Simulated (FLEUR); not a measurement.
## LiVS2: parallel and opposed starts

Does LiVS2 prefer parallel or opposed moments?

Program: FLEUR MaX-R8.1. Level of theory: PBE; all-electron FLAPW, Dirac cores, scalar-relativistic bands. Results are calculated unless marked as measured.

## 1. Starting point

Symmetry: P-3m1, No. 164, trigonal system. Conventional cell: a = 3.380 Å, b = 3.380 Å, c = 6.138 Å, α = 90.00°, β = 90.00°, γ = 120.00°. Li has 6 S at 2.54 Å nearest. Nearest to V lie 6 S at 2.43 Å. Nearest to S lie 3 V at 2.43 Å and 3 Li at 2.54 Å. Farther neighbours and most contacts between anions are not listed.

## 2. Run 1 (ferro +)

The parallel start is the test of whether parallel moments hold.

inpgen writes inp.xml from crystal.txt; cutoffs, mixing, functional, smearing and local orbitals are then set in the file. The k list default-1 (kpts.xml, not shown) is a Γ-centred 8×8×4 mesh; where the ranks do not divide the number of points, some are split in two of half the weight.

Contents of inp.xml:

```
<?xml version="1.0" encoding="UTF-8" standalone="no"?>
<fleurInput fleurInputVersion="0.39">
   <comment>
      LiVS2
   </comment>
   <calculationSetup>
      <cutoffs Kmax="4.24" Gmax="12.7" GmaxXC="12.7" numbands="0"/>
      <scfLoop itmax="90" minDistance="0.00002" maxIterBroyd="15" imix="Anderson" alpha="0.05" precondParam="0.0" spinf="2.0" sdNocoIR="T"/>
      <coreElectrons ctail="T" frcor="F" kcrel="0" coretail_lmax="0"/>
      <xcFunctional name="pbe" relativisticCorrections="F"/>
      <magnetism jspins="2"/>
      <soc l_soc="F" theta="0.0" phi="0.0" spav="F"/>
      <expertModes spex="0" secvar="F"/>
      <geometryOptimization l_f="F" forcealpha="1.0" forcemix="BFGS" epsdisp="0.00001" epsforce="0.00001"/>
      <ldaU l_linMix="F" mixParam="0.05" spinf="1.0"/>
   </calculationSetup>
   <cell>
      <bzIntegration valenceElectrons="26.0" mode="hist" fermiSmearingEnergy="0.00293995">
         <kPointListSelection listName="default-1"/>
         <xi:include xmlns:xi="http://www.w3.org/2001/XInclude" href="kpts.xml"> </xi:include>
      </bzIntegration>
      <xi:include xmlns:xi="http://www.w3.org/2001/XInclude" href="sym.xml"> </xi:include>
      <bulkLattice scale="1.0">
         <bravaisMatrix>
            <row-1>    6.3878412189664822     0.0000000000000000     0.0000000000000000</row-1>
            <row-2>   -3.1939206094926900     5.5320327709778985     0.0000000000000000</row-2>
            <row-3>    0.0000000000000000     0.0000000000000000    11.5993279254072590</row-3>
         </bravaisMatrix>
      </bulkLattice>
   </cell>
   <atomSpecies>
      <species name="Lithium (Li)" element="Li" atomicNumber="3">
         <mtSphere radius="2.8" gridPoints="925" logIncrement="0.011"/>
         <atomicCutoffs lmax="10" lnonsphr="8"/>
         <electronConfig flipSpins="F">
            <coreConfig>(1s1/2)</coreConfig>
            <valenceConfig>(2s1/2)</valenceConfig>
            <stateOccupation state="(2s1/2)" spinUp="0.500000" spinDown="0.500000"/>
         </electronConfig>
         <energyParameters s="2" p="2" d="3" f="4"/>
      </species>
      <species name="Vanadium (2.002" element="V" atomicNumber="23">
         <mtSphere radius="2.71" gridPoints="895" logIncrement="0.014"/>
         <atomicCutoffs lmax="10" lnonsphr="8"/>
         <electronConfig flipSpins="F">
            <coreConfig>(1s1/2) (2s1/2) (2p1/2) (2p3/2)</coreConfig>
            <valenceConfig>(3s1/2) (3p1/2) (3p3/2) (4s1/2) (3d3/2) (3d5/2)</valenceConfig>
            <stateOccupation state="(3d3/2)" spinUp="0.701" spinDown="0.499"/>
            <stateOccupation state="(3d5/2)" spinUp="1.8" spinDown="0.0"/>
         </electronConfig>
         <energyParameters s="4" p="4" d="3" f="4"/>
         <lo type="SCLO" l="0" n="3" eDeriv="0"/>
         <lo type="SCLO" l="1" n="3" eDeriv="0"/>
      </species>
      <species name="Sulfur (S)" element="S" atomicNumber="16">
         <mtSphere radius="1.77" gridPoints="585" logIncrement="0.02"/>
         <atomicCutoffs lmax="6" lnonsphr="4"/>
         <electronConfig flipSpins="F">
            <coreConfig>(1s1/2) (2s1/2) (2p1/2) (2p3/2)</coreConfig>
            <valenceConfig>(3s1/2) (3p1/2) (3p3/2)</valenceConfig>
            <stateOccupation state="(3p1/2)" spinUp="0.666667" spinDown="0.666667"/>
            <stateOccupation state="(3p3/2)" spinUp="1.333333" spinDown="1.333333"/>
         </electronConfig>
         <energyParameters s="3" p="3" d="3" f="4"/>
      </species>
   </atomSpecies>
   <atomGroups>
      <atomGroup species="Lithium (Li)">
         <relPos label="                   1">.0000000000 .0000000000 1.000/2.000</relPos>
         <force calculate="T" relaxXYZ="TTT"/>
      </atomGroup>
      <atomGroup species="Vanadium (2.002">
         <relPos label="                   2">.0000000000 .0000000000 .0000000000</relPos>
         <force calculate="T" relaxXYZ="TTT"/>
      </atomGroup>
      <atomGroup species="Sulfur (S)">
         <relPos label="                   3">1.000/3.000 -1.000/3.000 .2350000000</relPos>
         <relPos label="                   4">-1.000/3.000 1.000/3.000 -.2350000000</relPos>
         <force calculate="T" relaxXYZ="TTT"/>
      </atomGroup>
   </atomGroups>
   <output dos="F" band="F" slice="F">
      <bandDOS minEnergy="-.5*Htr" maxEnergy="0.5*Htr" sigma="0.015" storeEVData="T"/>
      <plotting iplot="0" polar="F">
         <plot TwoD="T" vec1="  1.0  0.0  0.0" vec2="  0.0  1.0  0.0" vec3="  0.0  0.0  1.0" zero="  0.0  0.0  0.0" file="plot"/>
      </plotting>
      <moessbauerParams electricFieldGradient="F" isomerShift="F" coreHyperfine="F" valenceHyperfine="F"/>
   </output>
</fleurInput>
```

Contents of crystal.txt:

```
LiVS2
&input film=F cartesian=F /
3.38029999999  0.00000000000  0.00000000000
-1.69015000000  2.92742567241  0.00000000000
0.00000000000  0.00000000000  6.13810000000
1.8897261246
1.0 1.0 1.0

4
3 0.00000000000  0.00000000000  0.50000000000
23 0.00000000000  0.00000000000  0.00000000000 : 2.002
16 0.33333333333  0.66666666667  0.23500000000
16 0.66666666667  0.33333333333  0.76500000000

&kpt div1=8 div2=8 div3=4 gamma=T /
```

Launch:

```
OMP_NUM_THREADS=1 inpgen -f crystal.txt > inpgen.log  # inp.xml is then edited as shown
OMP_NUM_THREADS=1 mpirun -n 4 fleur_MPI > fleur.log
```

What it wrote:

```text
Welcome to FLEUR        (www.flapw.de)
      MaX-Release 8.1          (www.max-centre.eu)

 ========== k-point set info ==========
 Selected k-point list: default-1
 k-point list type: mesh
 0 x 0 x 0
 Number of k points: 36

 ------------Calculation Setup---------------------------
 Number of MPI-tasks      :            4
 Number of PE/node        :            4
 Number of OMP-threads    :            1
 k-points in parallel     :            4
 pe's per k-point         :            1
 No of k-point loops      :            9
 Eigenvalue solver        :       lapack
 Number of basis functions:          592
 Approximate size of matrices (H+S) per k-point:         0.005 GB
 --------------------------------------------------------
Nuclear radius smaller than smallest radial mesh point for atom type 1 -- skipping its core isomer shift
 Iteration:     1   Distance:      10.59666594 me/bohr^3
Nuclear radius smaller than smallest radial mesh point for atom type 1 -- skipping its core isomer shift
 Iteration:     2   Distance:       9.24805499 me/bohr^3
Nuclear radius smaller than smallest radial mesh point for atom type 1 -- skipping its core isomer shift
 Iteration:     3   Distance:       5.65410371 me/bohr^3
Nuclear radius smaller than smallest radial mesh point for atom type 1 -- skipping its core isomer shift
 Iteration:     4   Distance:       4.22135459 me/bohr^3
Nuclear radius smaller than smallest radial mesh point for atom type 1 -- skipping its core isomer shift
 Iteration:     5   Distance:       2.58136005 me/bohr^3
Nuclear radius smaller than smallest radial mesh point for atom type 1 -- skipping its core isomer shift
 Iteration:     6   Distance:       1.04485733 me/bohr^3
Nuclear radius smaller than smallest radial mesh point for atom type 1 -- skipping its core isomer shift
 Iteration:     7   Distance:       0.86114085 me/bohr^3
Nuclear radius smaller than smallest radial mesh point for atom type 1 -- skipping its core isomer shift
 Iteration:     8   Distance:       0.37102985 me/bohr^3
Nuclear radius smaller than smallest radial mesh point for atom type 1 -- skipping its core isomer shift
 Iteration:     9   Distance:       0.30708971 me/bohr^3
Nuclear radius smaller than smallest radial mesh point for atom type 1 -- skipping its core isomer shift
 Iteration:    10   Distance:       0.17249867 me/bohr^3
Nuclear radius smaller than smallest radial mesh point for atom type 1 -- skipping its core isomer shift
 Iteration:    11   Distance:       0.21421161 me/bohr^3
Nuclear radius smaller than smallest radial mesh point for atom type 1 -- skipping its core isomer shift
 Iteration:    12   Distance:       0.11335858 me/bohr^3
Nuclear radius smaller than smallest radial mesh point for atom type 1 -- skipping its core isomer shift
 Iteration:    13   Distance:       0.05389436 me/bohr^3
Nuclear radius smaller than smallest radial mesh point for atom type 1 -- skipping its core isomer shift
 Iteration:    14   Distance:       0.03112033 me/bohr^3
Nuclear radius smaller than smallest radial mesh point for atom type 1 -- skipping its core isomer shift
 Iteration:    15   Distance:       0.01571081 me/bohr^3
Nuclear radius smaller than smallest radial mesh point for atom type 1 -- skipping its core isomer shift
 Iteration:    16   Distance:       0.01651627 me/bohr^3
Nuclear radius smaller than smallest radial mesh point for atom type 1 -- skipping its core isomer shift
 Iteration:    17   Distance:       0.01674418 me/bohr^3
Nuclear radius smaller than smallest radial mesh point for atom type 1 -- skipping its core isomer shift
 Iteration:    18   Distance:       0.00368446 me/bohr^3
Nuclear radius smaller than smallest radial mesh point for atom type 1 -- skipping its core isomer shift
 Iteration:    19   Distance:       0.00231089 me/bohr^3
Nuclear radius smaller than smallest radial mesh point for atom type 1 -- skipping its core isomer shift
 Iteration:    20   Distance:       0.00375857 me/bohr^3
Nuclear radius smaller than smallest radial mesh point for atom type 1 -- skipping its core isomer shift
 Iteration:    21   Distance:       0.00243908 me/bohr^3
Nuclear radius smaller than smallest radial mesh point for atom type 1 -- skipping its core isomer shift
 Iteration:    22   Distance:       0.00031956 me/bohr^3
Nuclear radius smaller than smallest radial mesh point for atom type 1 -- skipping its core isomer shift
 Iteration:    23   Distance:       0.00032271 me/bohr^3
Nuclear radius smaller than smallest radial mesh point for atom type 1 -- skipping its core isomer shift
 Iteration:    24   Distance:       0.00019056 me/bohr^3
Nuclear radius smaller than smallest radial mesh point for atom type 1 -- skipping its core isomer shift
 Iteration:    25   Distance:       0.00003601 me/bohr^3
Nuclear radius smaller than smallest radial mesh point for atom type 1 -- skipping its core isomer shift
 Iteration:    26   Distance:       0.00005569 me/bohr^3
Nuclear radius smaller than smallest radial mesh point for atom type 1 -- skipping its core isomer shift
 Iteration:    27   Distance:       0.00001128 me/bohr^3

 ********************************************************************
 Run finished successfully
 Stop message:
   all done
 ********************************************************************

--- out.xml (last complete iteration) ---
<iteration numberForCurrentRun="   27" overallNumber="   27">
         [... left out ...]
         <bandgap value="0.0018101675" units="eV"/>
         <sumValenceSingleParticleEnergies value="-9.5729608088" units="Htr"/>
         <FermiEnergy value="0.2821739466" units="Htr"/>
         <valenceDensity>
            <mtCharges spin="1">
               <mtCharge atomType="1" total="0.6215059" s="0.1439231" p="0.2960190" d="0.1270821" f="0.0386923"/>
               <mtCharge atomType="2" total="7.1119463" s="1.2052863" p="3.3030068" d="2.5236860" f="0.0618222"/>
               <mtCharge atomType="3" total="1.5594390" s="0.5632644" p="0.9789304" d="0.0161595" f="0.0009483"/>
            </mtCharges>
            <mtCharges spin="2">
               <mtCharge atomType="1" total="0.6016425" s="0.1425402" p="0.2879520" d="0.1193692" f="0.0366348"/>
               <mtCharge atomType="2" total="5.4285155" s="1.1846216" p="3.2825804" d="0.8846163" f="0.0572689"/>
               <mtCharge atomType="3" total="1.5685893" s="0.5638595" p="0.9953241" d="0.0089474" f="0.0003963"/>
            </mtCharges>
            <spinDependentCharge spin="1" total="13.8925597" interstitial="3.0402295" mtSpheres="10.8523302"/>
            <spinDependentCharge spin="2" total="12.1074403" interstitial="2.9401038" mtSpheres="9.1673365"/>
            <totalCharge value="26.0000000000"/>
         </valenceDensity>
         [... left out ...]
         <allElectronCharges>
            <spinDependentCharge spin="1" total="29.8925597" interstitial="3.0416478" mtSpheres="26.8509119"/>
            <spinDependentCharge spin="2" total="28.1074403" interstitial="2.9415220" mtSpheres="25.1659183"/>
            <totalCharge value="57.9999999624"/>
         </allElectronCharges>
         <magneticMomentsInMTSpheres units="muBohr">
            <globalMagMoment atomType="1" vec="0.00000   0.00000   0.01986"/>
            <localMagMoment atomType="1" vec="0.00000   0.00000   0.01986"/>
            <globalMagMoment atomType="2" vec="0.00000   0.00000   1.68343"/>
            <localMagMoment atomType="2" vec="0.00000   0.00000   1.68343"/>
            <globalMagMoment atomType="3" vec="0.00000   0.00000  -0.00915"/>
            <localMagMoment atomType="3" vec="0.00000   0.00000  -0.00915"/>
         </magneticMomentsInMTSpheres>
         <moessbauerParams unitsHFF="kG" unitsIS="e/bohr^3" unitsEFG="Htr/bohr^2">
         </moessbauerParams>
         <totalEnergy value="    -1755.3960961960" units="Htr">
            <sumOfEigenvalues value="    -1000.7352523984">
               <coreElectrons value="-991.1622915896"/>
               <valenceElectrons value="-9.5729608088"/>
            </sumOfEigenvalues>
            <densityCoulombPotentialIntegral value="-2641.8305760538"/>
            <densityEffectivePotentialIntegral value="-2769.5595005023"/>
            <chargeDenXCDenIntegral value="-98.7006382857"/>
            <FockExchangeEnergyValence value="0.0000000000"/>
            <FockExchangeEnergyCore value="0.0000000000"/>
            <atomTypeDependentContributions atomType="1">
               <electronNucleiInteractionDifferentMTs value="8.9002654620"/>
               <MadelungTerm value="-0.3798829803"/>
            </atomTypeDependentContributions>
            <atomTypeDependentContributions atomType="2">
               <electronNucleiInteractionDifferentMTs value="1130.6856032550"/>
               <MadelungTerm value="-4.9393918200"/>
            </atomTypeDependentContributions>
            <atomTypeDependentContributions atomType="3">
               <electronNucleiInteractionDifferentMTs value="933.6692621560"/>
               <MadelungTerm value="-26.0300123140"/>
            </atomTypeDependentContributions>
            <tkbTimesEntropy value="0.0027103396"/>
            <freeEnergy value="-1755.3988065356"/>
            <extrapolationTo0K value="-1755.3974513658"/>
         </totalEnergy>
         <densityConvergence units="me/bohr^3">
            <chargeDensity spin="1" distance="0.0000076358"/>
            <chargeDensity spin="2" distance="0.0000048084"/>
            <overallChargeDensity distance="0.0000059625"/>
            <spinDensity distance="0.0000112828"/>
         </densityConvergence>
      </iteration>
```

Wall time 40 s (4 MPI ranks of Intel Xeon 6975P-C (Granite Rapids), shared host); peak memory 0.37 GiB; 2.7 min of CPU time.

Spin moment in the muffin-tin sphere by atom:

```tsv
atom	spin moment in the muffin-tin sphere (μB)
Li1	0.02
V2	1.68
S3	-0.01
S4	-0.01
```

Read from the output:

| Item | Value |
| --- | --- |
| free energy | -47766.8349 eV |
| program's band gap on this mesh (in a metal only a level spacing) | 0.001810 eV |
| magnetization | 1.785 μB |
| final state | ferromagnetic |

After 27 cycles the largest moment stands at 1.68 μB.

(Continued in part 2 of 4.)

[Logs and program files are shortened in this print: banners, set-up blocks, solver, clock and traceback lines can be left out without a mark of their own.]

[Logs are printed without paths, hosts, clocks, repeated set-up lines and the standing remarks that a program may print on its own settings, such as how far it seeks lower states.]

[Hosts, paths, dates, database ids (printed as entryN), source tags and the programs' standing remarks are cut or masked in the printed files.]

[Where a cell is said to come from a database of computed structures, the database is the Materials Project.]
